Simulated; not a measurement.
Rows from a G0W0 calculation on B2O3 (Cmc2_1) (G0W0 on LDA, plane waves, PAW; 6×6×6 mesh, 169 empty bands, screening to 100 eV, hard PAW files), in eV. Spin-orbit coupling is left out.

| row | Σx | Σc | Vxc | Z |
| --- | --- | --- | --- | --- |
| A | -26.96 | 4.46 | -21.34 | 0.82 |
| B | -7.45 | -4.63 | -14.14 | 0.86 |
| C | -27.46 | 4.67 | -21.61 | 0.81 |
| D | -8.78 | -4.77 | -15.59 | 0.85 |
| E | -7.98 | -4.61 | -14.56 | 0.85 |
| F | -8.57 | -4.19 | -14.26 | 0.86 |

Which rows are filled states and which are empty ones, and how can one tell?

Filled: A and C. Empty: B, D, E and F. The sign of Σc tells: for a filled state bare exchange, which holds its interaction with itself, lies below Vxc (Σx − Vxc is -5.6 eV or lower here) and screening gives part back as a positive Σc. For an empty state Σx lies above Vxc (+5.7 eV or more) and the Coulomb hole leaves Σc negative.

Cost of the run (G0W0, LDA, B2O3, 10 atoms, k-mesh 6×6×6, cutoff 930 eV, 169 empty bands, screening cutoff 100 eV, contour deformation): 2.3 min of wall time on 1 × NVIDIA H100 80GB HBM3 (shared by up to 6 runs) with 2 threads of AMD EPYC 7R13 (Zen 3), shared host.

[Runs of the session that timed out or met a known fault of the program may be left out.]

[Cells called generated may have been cut or substituted from an entry of the Crystallography Open Database or the Materials Project.]

[Hosts, paths, dates, database ids (printed as entryN), source tags and the programs' standing remarks are cut or masked in the printed files.]
